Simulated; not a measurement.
# YbAl3 (Pm-3m): converging λ and the resistivity

One setting at a time: how far do λ and ρ(300 K) of YbAl3 (Pm-3m) move?

Method: DFT PBEsol, scalar-relativistic, plane waves, PAW.

The experiments to compare with:

For YbAl3 (earlier work on bulk material), “Terahertz Electrodynamics of Mixed-Valent YbAl3 and LuAl3 Thin Films” (2020, arxiv:2012.02881) quotes earlier work: Sommerfeld coefficient γ (electronic specific heat coefficient, unit as printed) 40 mJ/(mol K²).

## (1) The starting structure

Symmetry: Pm-3m, No. 221, cubic system. The conventional cell has a = 4.292 Å, b = 4.292 Å, c = 4.292 Å, α = 90.00°, β = 90.00°, γ = 90.00°. Nearest to Yb lie 12 Al at 3.03 Å. Al has 4 Yb at 3.03 Å and 8 Al at 3.03 Å nearest. Farther neighbours are not listed.

Structure file:

```cif
data_structure
_symmetry_space_group_name_H-M 'Pm-3m'
_symmetry_Int_Tables_number 221
_cell_length_a 4.2921
_cell_length_b 4.2921
_cell_length_c 4.2921
_cell_angle_alpha 90.000
_cell_angle_beta 90.000
_cell_angle_gamma 90.000
_cell_volume 79.07
loop_
_atom_site_label
_atom_site_type_symbol
_atom_site_symmetry_multiplicity
_atom_site_Wyckoff_symbol
_atom_site_fract_x
_atom_site_fract_y
_atom_site_fract_z
_atom_site_occupancy
Yb1 Yb 1 a 0.00000 0.00000 0.00000 1
Al1 Al 3 c 0.00000 0.50000 0.50000 1
```

## (2) Relaxing cell and atoms

Lattice constant and positions set the bands and the force constants, so the cell is relaxed first.

input.yaml reads:

```yaml
crystal:
  lattice:
    - [4.2921, 0.0, 0.0]
    - [0.0, 4.2921, 0.0]
    - [0.0, 0.0, 4.2921]
  atoms:
    - { symbol: Yb, position: [0.0, 0.0, 0.0] }
    - { symbol: Al, position: [0.0, 0.5, 0.5] }
    - { symbol: Al, position: [0.5, 0.5, 0.0] }
    - { symbol: Al, position: [0.5, 0.0, 0.5] }
kpoints:
  mp_grid: { grid: [8, 8, 8] }
hamiltonian:
  xc: pbesol
scf:
  occupations: { method: gaussian, width: 0.1 }
output:
  forces: true
  stress: true
  eigenvalues: true
relax:
  adjacent_minimum: "off"
  f_tol: 0.005
  max_steps: 80
  cell: { stress_tol: 0.05 }
```

The run is started by

```sh
$ dft run input.yaml --threads 8 --pin off --max-ram 16384MiB --backend cpu --events-out ev --progress --plain --runs-dir out
```

Numbers of over 12 decimals in the logs are rounded to 6 here.

Output:

```text
[the first part of the log is left out]
  E_aug_tail   = -0.000005  (compensation charges beyond the density's cutoff)
  E_ewald      = -3434.999577
  E_core_change = 1.186611  (= ΣΔE_core)
  E_smearing   = -0.009984  (= −TS)
  E_closure    = -0.000000  (closes the sum)
  Σ components = -15251.660626   (vs F -15251.660626, Δ=0.00e0)
--- Forces (eV/Å), atoms counted from 1 ---
  atom   1  Yb    -0.00000000    -0.00000000     0.00000000
  atom   2  Al     0.00000000     0.00000000     0.00000000
  atom   3  Al    -0.00000000    -0.00000000     0.00000000
  atom   4  Al     0.00000000     0.00000000     0.00000000
  max |Σ_I F_I| component: 3.86e-31 eV/Å
--- Stress (GPa, compression-positive) ---
       -0.037434       0.000000       0.000000
        0.000000      -0.037434      -0.000000
        0.000000      -0.000000      -0.037434
  P = ⅓ Tr σ = -0.0374 GPa (-0.374 kbar)
--- Band table (eV; the first three rows and the last of 35) ---
  k-point 0: bands = ["-40.7402", "-13.0552", "-13.0552", "-13.0552", "0.8472", "7.9058", "7.9058", "8.9225", "8.9225", "8.9225", "9.7549", "9.7549", "9.7549", "9.8294", "10.0787", "10.0787", "10.0787", "11.9096", "13.0150", "13.0150", "13.0150"]
  k-point 1: bands = ["-40.7401", "-13.0676", "-13.0542", "-13.0542", "1.0018", "7.0592", "8.0208", "8.9314", "8.9314", "9.3243", "9.7498", "9.7555", "9.7555", "9.8262", "10.0485", "10.0485", "10.1435", "12.5931", "12.7275", "12.7275", "13.0980"]
  k-point 2: bands = ["-40.7396", "-13.0973", "-13.0518", "-13.0518", "1.4550", "5.7032", "8.3537", "8.9498", "8.9498", "9.6612", "9.7289", "9.7545", "9.7545", "9.8187", "9.9664", "9.9664", "10.5877", "12.3351", "12.3351", "12.9728", "13.3204"]
  k-point 34: bands = ["-40.7369", "-13.1138", "-13.1138", "-13.1138", "5.7433", "5.7433", "5.7433", "6.2809", "8.3022", "8.3022", "8.3022", "9.8253", "9.8253", "9.8253", "9.8628", "9.8628", "9.8628", "9.8983", "11.5608", "15.6250", "15.6250"]
--- Relaxed structure (4 steps of the walk, 4 accepted, 1 SCFs on fresh bases) ---
  F+E_penalty+E_count = -15251.66062614 eV   max|allowed force component| = 3.965e-31 eV/Å   (the final SCF, on the basis selected at the relaxed cell)
  cell:  # Å, volume = 73.0059 Å³
    - [4.179452, 0, 0]
    - [0, 4.179452, 0.0]
    - [0, 0.0, 4.179452]
  atoms:
    - { symbol: Yb, position: [0, 0, 0] }
    - { symbol: Al, position: [0, 0.5, 0.5] }
    - { symbol: Al, position: [0.5, 0.5, 0] }
    - { symbol: Al, position: [0.5, 0, 0.5] }
```

It took 3.1 s on 8 threads of Arm Neoverse V2, shared host; peak memory 0.47 GiB; 19 s of CPU time.

The steps of the relaxation:

| step | energy less that of the first step (eV) | largest force component (eV/Å) | pressure (GPa) | volume (Å³) |
| --- | --- | --- | --- | --- |
| 1 | 0.0000 | 0.0000 | -5.13 | 79.07 |
| 2 | -0.0768 | 0.0000 | 3.40 | 70.07 |
| 3 | -0.1053 | 0.0000 | -0.42 | 73.40 |
| 4 | -0.1060 | 0.0000 | -0.01 | 73.01 |
| 5 | -0.1049 | 0.0000 | -0.04 | 73.01 |

The log counts 1 steps on a newly chosen plane-wave basis, not all of them marked here; energy and pressure can jump at such steps.

| conventional cell, symmetrised | before | after | change |
| --- | --- | --- | --- |
| a (Å) | 4.292 | 4.179 | -2.6 % |
| b (Å) | 4.292 | 4.179 | -2.6 % |
| c (Å) | 4.292 | 4.179 | -2.6 % |
| volume (Å³/atom) | 19.77 | 18.25 | -7.7 % |

Final coordinates:

```cif
data_structure
_symmetry_space_group_name_H-M 'P 1'
_symmetry_Int_Tables_number 1
_cell_length_a 4.1795
_cell_length_b 4.1795
_cell_length_c 4.1795
_cell_angle_alpha 90.000
_cell_angle_beta 90.000
_cell_angle_gamma 90.000
_cell_volume 73.01
loop_
_atom_site_label
_atom_site_type_symbol
_atom_site_fract_x
_atom_site_fract_y
_atom_site_fract_z
_atom_site_occupancy
Yb1 Yb 0.00000 0.00000 0.00000 1
Al2 Al 0.00000 0.50000 0.50000 1
Al3 Al 0.50000 0.50000 0.00000 1
Al4 Al 0.50000 0.00000 0.50000 1
```

This step gave:

* pressure: -0.03743 GPa
* volume per atom: 18.25 Å³
* metallic on mesh: yes
* gap on the k-mesh: 0 eV

The largest force is now zero by symmetry and the largest stress component 0.037 GPa, small enough for phonons.

## (3) Resistivity: k mesh 6×6×6

The k mesh carries the ground state and the response; it alone departs from the middle rung (q 2×2×2, k 4×4×4, scattering 8×8×8, Methfessel–Paxton 0.2 eV or Gaussian 0.15 eV for a magnet, default cutoff).

input.yaml reads:

```yaml
crystal:
  lattice:
    - [4.1794522248, 0.0, 0.0]
    - [0.0, 4.1794522248, 0.0]
    - [0.0, 0.0, 4.1794522248]
  atoms:
    - { symbol: Yb, position: [0.0, 0.0, 0.0] }
    - { symbol: Al, position: [0.0, 0.5, 0.5] }
    - { symbol: Al, position: [0.5, 0.5, 0.0] }
    - { symbol: Al, position: [0.5, 0.0, 0.5] }
kpoints:
  mp_grid: { grid: [6, 6, 6] }
hamiltonian:
  xc: pbesol
scf:
  occupations: { method: methfessel_paxton, width: 0.2 }
output:
  eigenvalues: true
phonons:
  method: dfpt
  qmesh: [2, 2, 2]
  temperatures: { t_max: 1000, t_step: 50 }
  qpath:
    path:
      - [[0.0, 0.0, 0.0], [0.0, 0.5, 0.0], [0.5, 0.5, 0.0], [0.0, 0.0, 0.0], [0.5, 0.5, 0.5], [0.0, 0.5, 0.0]]
      - [[0.5, 0.5, 0.5], [0.5, 0.5, 0.0]]
    npoints: 10
  electrical_resistivity:
    mesh: [8, 8, 8]
    temperatures: [20.0, 50.0, 80.0, 100.0, 150.0, 200.0, 273.0, 300.0, 400.0, 500.0, 600.0, 800.0]
  superconductivity: { mesh: [8, 8, 8], eliashberg_equations: false }
  electron_occupations: "off"
```

Output:

```text
[...]
Crystal: 4 atoms, lattice volume = 73.006 Å³
Basis set: ecut = 420 eV, 1365 PW (Γ), exchange–correlation on 60×60×60 points (8 copies of the dense FFT grid, shifted against one another)
Bands: 21, of which v1, the nominal top of the filled ones, is band 17 counted from 1 (16 counted from 0)
Symmetry: 48 space group operations
k-points: 20 of 216
[...]
SCF iter   1: F=—  HF=-15252.669308 eV  |F-HF|=—  |Δ(HF+E_count)|=         —  Δρ=1.74e-1  dr2=1.91e1  ethr=3.10e-3  ⟨swp⟩=5.8  Hψ=2129  notcnv=0
[...]
SCF iter  12: F=-15251.635987 eV  HF=-15251.635987 eV  |F-HF|=5.46e-12  |Δ(HF+E_count)|=  1.82e-11  S|Δr|=    0.00e0  Δρ=4.03e-8  dr2=1.44e-12  ethr=1.00e-12  ⟨swp⟩=6.5  Hψ=2458  notcnv=0
SCF 1 converged in 12 iterations: F = -15251.635987 eV  dr2 = 1.44e-12
[...]
phonons: the bands overlap, so this run is a metal and interpolates without the dipole-dipole term. If the crystal is really an insulator or semiconductor, its LO-TO splitting is missing
NSCF: frozen V_eff on 20 k-points
WARN: eigensolver did not converge in 5 slots of this pass, the one above among them; of largest residual over every band (k=5): 1 band(s) unlocked (lowest unlocked band 20, counted from 0; max residual 2.86e-2 eV among the unlocked bands, 2.86e-2 eV over every band); of lowest unlocked band (k=5): band 20
[...]
DFPT response loops at q = (0, 0, 0) (fractional): preconditioner auto → Kerker (q_TF=auto, 2.390 Å⁻¹) (partly filled bands, converged f_vac=0.000); β = 1.00, the filter's whole step (`scf.mixing.beta` (0.50) is not read by the response loops under this deck's `scf.mixing.preconditioner`; to damp them name `kerker` or `kerker_dos`, under which they read `scf.mixing.beta`, and type it under 1.00, their step now; both keys bind the ground state too); Broyden in place of MSR1
[...]
SCF iter   1: F=—  HF=-15252.669308 eV  |F-HF|=—  |Δ(HF+E_count)|=         —  Δρ=1.74e-1  dr2=1.91e1  ethr=3.10e-3  ⟨swp⟩=5.8  Hψ=2129  notcnv=0
[...]
SCF iter  12: F=-15251.635987 eV  HF=-15251.635987 eV  |F-HF|=5.46e-12  |Δ(HF+E_count)|=  1.82e-11  S|Δr|=    0.00e0  Δρ=4.03e-8  dr2=1.44e-12  ethr=1.00e-12  ⟨swp⟩=3.0  Hψ=1491  notcnv=0
SCF 2 converged in 12 iterations: F = -15251.635987 eV  dr2 = 1.44e-12
[...]
SCF converged after 12 iterations
Stability not checked: this state was not tested for a lower state beside it, because cold or Methfessel-Paxton smearing, or corrected tetrahedra, fill the levels in a way that the test cannot read (fill_not_monotonic; see scf.lower_state_search)
Free energy (F): -15251.635987 eV
[...]
Internal energy: -15251.742853 eV  (E = F + TS)
E sigma→0 (E₀):  -15251.662704 eV
Entropy (-TS):   0.106866 eV (26.716 meV/atom)
Fermi energy:    10.184720 eV
[...]
--- Band table (eV; the first three rows and the last of 20) ---
  k-point 0: bands = [... 13 lower, 9.9431, 10.1686, 10.1686, 10.1686, 11.9088, 13.0282, 13.0282, 13.0282]
  k-point 1: bands = [... 13 lower, 9.9373, 10.1180, 10.1180, 10.2887, 12.5912, 12.5912, 13.0240, 13.1737]
  k-point 2: bands = [... 13 lower, 9.9265, 10.0061, 10.0061, 11.1950, 12.1866, 12.1913, 12.1913, 13.5193]
  k-point 19: bands = [... 13 lower, 9.9364, 9.9667, 9.9667, 9.9667, 10.0111, 11.5692, 15.6496, 15.6496]
--- Phonons (Γ-DFPT): 3 representative perturbations + reference (Σ response iterations 12) ---
  ASR residual: 2.091e-5 → 0.000e0 eV/Å²; symmetrization residual: 1.762e-7 eV/Å²
  ASR residual per site (eV/Å²): 2.09e-5 1.30e-5 1.30e-5 1.30e-5
  Γ frequencies (cm⁻¹): 0.00 0.00 0.00 181.15 181.15 181.15 240.11 240.11 240.11 269.07 269.07 269.07
--- Phonons (arbitrary-q DFPT): 4 irreducible q on the 2×2×2 mesh ---
  q = [0.0000, 0.0000, 0.0000] (star 1, of the zone-centre solve; hermiticity 3.63e-8, symmetrization 6.17e-12): -0.00 0.00 0.00 181.15 181.15 181.15 240.11 240.11 240.11 269.07 269.07 269.07
  q = [0.0000, 0.0000, -0.5000] (star 3, 7 solved perturbations in 400 linear systems a pass and spin channel, the states on 64 of 216 k-point pairs; hermiticity 4.95e-8, symmetrization 1.12e-12): 106.57 106.57 127.43 170.69 170.69 205.11 242.84 255.31 255.31 259.52 259.52 261.61
[...]
sum rule: each row above includes the acoustic sum rule's correction from the zone centre's row sums; it moved no ω² by more than (0.36 cm⁻¹)²
  mesh force constants: q→R imaginary residual 1.11e-17; ASR residual 2.091e-5 → 0.000e0 eV/Å²; symmetrization residual 7.105e-15 eV/Å²
  interpolated dispersion: 62 rows × 12 modes
  density of states and harmonic sums: on the 16×16×16 q-mesh, interpolated from the force constants of a 2×2×2 supercell (no non-analytic term)
  largest difference from the sums on the solved wave vectors: F 8.20e-2 eV, S 1.14e-4 and C_V 3.23e-5 eV/K
  zero-point energy: 0.148071 eV/cell   skipped modes (ω ≤ 0): 3   left out of the sums: 6.10e-5 of the cell's modes: C_V's classical limit lies that fraction below 3 k_B per atom; for a crystal, a wire or a layer, F and S can be off by more, and a phonons.interpolated_qmesh denser along its periods is the remedy for the sampling
--- Electrical resistivity: potentials and phonons of a 2×2×2 supercell ---
  scattering by harmonic phonons alone, with no dipole-dipole term; scattering by other electrons, impurities, surfaces and spin disorder is left out, and so is spin–orbit coupling
  the resistivity is that of a variational response, whose dependence on the energy is improved iteratively
  at the Fermi level of each mesh (of a tensor a third of its trace):
           mesh   spin    states/(eV spin)  plasma energy (eV)         λ      λ_tr    ħω_log (meV)
          8×8×8                     0.9243              4.4298    0.1258    0.1592          20.799
          4×4×4                    28.5630              3.2811    5.8920    7.6531          28.333
  resistivity on the deck's mesh, µΩ·cm:
     T (K)       trace/3  mesh converged            xx            yy            zz    lowest order   relaxation time
     20.00     7.1719e-3              no     7.1719e-3     7.1719e-3     7.1719e-3       2.5319e-2         8.5421e-3
     50.00     3.5087e-1             yes     3.5087e-1     3.5087e-1     3.5087e-1       5.7374e-1         3.3442e-1
     80.00      1.2082e0              no      1.2082e0      1.2082e0      1.2082e0        1.6355e0          1.1243e0
    100.00      1.9470e0              no      1.9470e0      1.9470e0      1.9470e0        2.4746e0          1.8243e0
    150.00      3.9707e0              no      3.9707e0      3.9707e0      3.9707e0        4.6306e0          3.7789e0
    200.00      5.9177e0              no      5.9177e0      5.9177e0      5.9177e0        6.6936e0          5.6724e0
    273.00      8.6305e0              no      8.6305e0      8.6305e0      8.6305e0        9.5486e0          8.3089e0
    300.00      9.5791e0              no      9.5791e0      9.5791e0      9.5791e0        1.0577e1          9.2292e0
    400.00      1.3057e1              no      1.3057e1      1.3057e1      1.3057e1        1.4338e1          1.2602e1
    500.00      1.6515e1              no      1.6515e1      1.6515e1      1.6515e1        1.8083e1          1.5963e1
    600.00      1.9914e1              no      1.9914e1      1.9914e1      1.9914e1        2.1798e1          1.9279e1
    800.00      2.6605e1              no      2.6605e1      2.6605e1      2.6605e1        2.9053e1          2.5844e1
  mean free path at 20 K (of a tensor a third of its trace): 32404 nm by what each carries, 21048 by the Fermi surface alone
  Hall coefficient in a weak field at 20 K (a third of the trace): -8.110e-10 m³/C (how far it moves between the two finest meshes is not known); by each state's relaxation time: -7.370e-10 m³/C; by a constant relaxation time: -2.235e-10 m³/C
[...]
the resistivity times a path that all electrons share, by the Fermi surface of the deck's mesh alone (a third of the trace): 1.510e-15 Ω·m²
  not converged in the mesh (λ; λ_tr; the resistivity at 20 K by 34.38 %; the resistivity at 80 K by 23.21 %; the resistivity at 100 K by 34.09 %; the resistivity at 150 K by 46.91 %; the resistivity at 200 K by 47.47 %; the resistivity at 273 K by 56.99 %; the resistivity at 300 K by 53.36 %; the resistivity at 400 K by 54.48 %; the resistivity at 500 K by 55.72 %; the resistivity at 600 K by 51.99 %; the resistivit [...]
  vibrations of 8 cells: unjudged by the run; compare a larger repeat
  the changes of the potential over all sites missed a rigid shift's by 0.00 % (the site terms' by 0.00 %)
  between the force constants' wavevectors the phonons are obtained by Fourier interpolation alone: phonons.electron_occupations is off
--- Superconductivity: potentials and phonons of a 2×2×2 supercell ---
  pairing by harmonic phonons, in the closed forms alone; spin fluctuations are left out, and so is spin–orbit coupling
           mesh         λ    ħω_log (meV)  μ* declared at (meV)
          8×8×8    0.1258          20.799               24.487
          4×4×4    5.8920          28.333               28.620
  λ by the species' shares of the modes' patterns: Yb 0.0415, Al 0.0843
  transition temperature on the deck's mesh (K), isotropic and anisotropic, restricted to the Fermi surface (FSR) and over the full bandwidth (FBW), and the last with the density of states resolved in a narrower window:
        μ*   McMillan   Allen–Dynes      iso. FSR      iso. FBW    aniso. FSR    aniso. FBW  narrow window
      0.08      0.000         0.000             -             -             -             -              -
      0.10      0.000         0.000             -             -             -             -              -
      0.12          -             -             -             -             -             -              -
      0.13          -             -             -             -             -             -              -
      0.14          -             -             -             -             -             -              -
      0.16          -             -             -             -             -             -              -
      0.20          -             -             -             -             -             -              -
  not judged without the Eliashberg equations: between neighbouring meshes, the two finest first, λ moves by 4582.58 %
  vibrations of 8 cells: unjudged by the run; compare a larger repeat
[...]
```

Elapsed: 56 s, on 8 threads; peak memory 1.3 GiB.

This step gave:

```
zero point energy                                                              : 0.1481 eV/cell
share of imaginary modes in the plain interpolation between solved wavevectors : 0
highest frequency, solved or plainly interpolated                              : 288.4 cm⁻¹
Debye temperature (second moment)                                              : 390 K
resistivity at 300 K                                                           : 9.579 μΩ cm
coupling constant λ                                                            : 0.1258
density of states at the Fermi level                                           : 0.9243 states/eV a spin and cell
log mean phonon energy ħω_log                                                  : 20.8 meV
transport coupling constant λ_tr                                               : 0.1592, 0.1592, 0.1592 (xx, yy, zz)
Drude plasma energy                                                            : 4.43, 4.43, 4.43 eV (xx, yy, zz)
resistivity times mean free path                                               : 15.1, 15.1, 15.1 × 10⁻¹⁶ Ω m² (xx, yy, zz)
second-moment phonon energy ħω₂                                                : 24.49 meV
```

Solved on the 2×2×2 mesh alone; all other wavevectors are interpolated. Phonon branches along the path, in cm⁻¹:

| point | branch 1 | branch 2 | branch 3 | branch 4 | branch 9 | branch 10 | branch 11 | branch 12 |
| --- | --- | --- | --- | --- | --- | --- | --- | --- |
| Γ | 0 | 0 | 0 | 181 | 240 | 269 | 269 | 269 |
| halfway | 70 | 70 | 92 | 179 | 251 | 260 | 267 | 267 |
| X | 107 | 107 | 127 | 171 | 255 | 260 | 260 | 262 |
| halfway | 107 | 116 | 119 | 159 | 254 | 256 | 260 | 276 |
| M | 109 | 109 | 131 | 144 | 247 | 265 | 265 | 280 |
| halfway | 81 | 94 | 115 | 168 | 255 | 263 | 263 | 268 |
| Γ | 0 | 0 | 0 | 181 | 240 | 269 | 269 | 269 |
| halfway | 90 | 90 | 127 | 163 | 244 | 267 | 273 | 273 |
| R | 84 | 84 | 84 | 122 | 256 | 288 | 288 | 288 |
| halfway | 99 | 106 | 117 | 152 | 243 | 269 | 272 | 282 |
| X | 107 | 107 | 127 | 171 | 255 | 260 | 260 | 262 |
| jump to R | 84 | 84 | 84 | 122 | 256 | 288 | 288 | 288 |
| halfway | 97 | 97 | 109 | 133 | 246 | 279 | 279 | 284 |
| M | 109 | 109 | 131 | 144 | 247 | 265 | 265 | 280 |

The Eliashberg function α²F has structure finer than the step of the table below, so its rows give means over 1 meV, whole bins alone (the curve runs from 0.14 to 35.6 meV). Peaks (meV: height): α²F 12.2: 0.0858, 14.9: 0.0729, 21.7: 0.0539, 28.1: 0.0811, 30.3: 0.208, 32.8: 0.262; α²F tr 12.2: 0.136, 14.9: 0.106, 21.7: 0.0651, 28.1: 0.110, 29.5: 0.119, 30.3: 0.241, 32.8: 0.271.

The Eliashberg function α²F by phonon energy; means over each step:

| phonon energy (meV) | α²F | α²F tr |
| --- | --- | --- |
| 2 | 0 | 0 |
| 3 | 7.1e-5 | 4.3e-5 |
| 4 | 2.6e-4 | 1.4e-4 |
| 5 | 9.9e-4 | 5.3e-4 |
| 6 | 0.00191 | 0.00103 |
| 7 | 0.00287 | 0.00172 |
| 8 | 0.00430 | 0.00309 |
| 9 | 0.00648 | 0.00581 |
| 10 | 0.0103 | 0.0109 |
| 11 | 0.0269 | 0.0364 |
| 12 | 0.0705 | 0.109 |
| 13 | 0.0584 | 0.0960 |
| 14 | 0.0339 | 0.0550 |
| 15 | 0.0504 | 0.0753 |
| 16 | 0.00860 | 0.0133 |
| 17 | 0.00856 | 0.0120 |
| 18 | 0.0119 | 0.0158 |
| 19 | 0.0163 | 0.0213 |
| 20 | 0.0211 | 0.0268 |
| 21 | 0.0354 | 0.0432 |
| 22 | 0.0414 | 0.0482 |
| 23 | 0.0118 | 0.00925 |
| 24 | 0.0237 | 0.0219 |
| 25 | 0.0346 | 0.0357 |
| 26 | 0.0483 | 0.0545 |
| 27 | 0.0629 | 0.0772 |
| 28 | 0.0761 | 0.102 |
| 29 | 0.0617 | 0.0831 |
| 30 | 0.128 | 0.150 |
| 31 | 0.108 | 0.128 |
| 32 | 0.0913 | 0.109 |
| 33 | 0.215 | 0.222 |
| 34 | 0.111 | 0.121 |
| 35 | 0.0525 | 0.0674 |

Resistivity, by row:

| T (K) | ρ_xx (μΩ cm) | ρ_yy | ρ_zz | ρ by Ziman's lowest order, mean | ρ by relaxation times, mean | within 2 % of the coarser mesh |
| --- | --- | --- | --- | --- | --- | --- |
| 20 | 0.007172 | 0.007172 | 0.007172 | 0.02532 | 0.008542 | no |
| 50 | 0.3509 | 0.3509 | 0.3509 | 0.5737 | 0.3344 | yes |
| 80 | 1.208 | 1.208 | 1.208 | 1.636 | 1.124 | no |
| 100 | 1.947 | 1.947 | 1.947 | 2.475 | 1.824 | no |
| 150 | 3.971 | 3.971 | 3.971 | 4.631 | 3.779 | no |
| 200 | 5.918 | 5.918 | 5.918 | 6.694 | 5.672 | no |
| 273 | 8.631 | 8.631 | 8.631 | 9.549 | 8.309 | no |
| 300 | 9.579 | 9.579 | 9.579 | 10.58 | 9.229 | no |
| 400 | 13.06 | 13.06 | 13.06 | 14.34 | 12.6 | no |
| 500 | 16.52 | 16.52 | 16.52 | 18.08 | 15.96 | no |
| 600 | 19.91 | 19.91 | 19.91 | 21.8 | 19.28 | no |
| 800 | 26.6 | 26.6 | 26.6 | 29.05 | 25.84 | no |

(Continued in part 2 of 7.)

[Logs are printed without paths, hosts, clocks, repeated set-up lines and the standing remarks that a program may print on its own settings, such as how far it seeks lower states.]

[Hosts, paths, dates, database ids (printed as entryN), source tags and the programs' standing remarks are cut or masked in the printed files.]
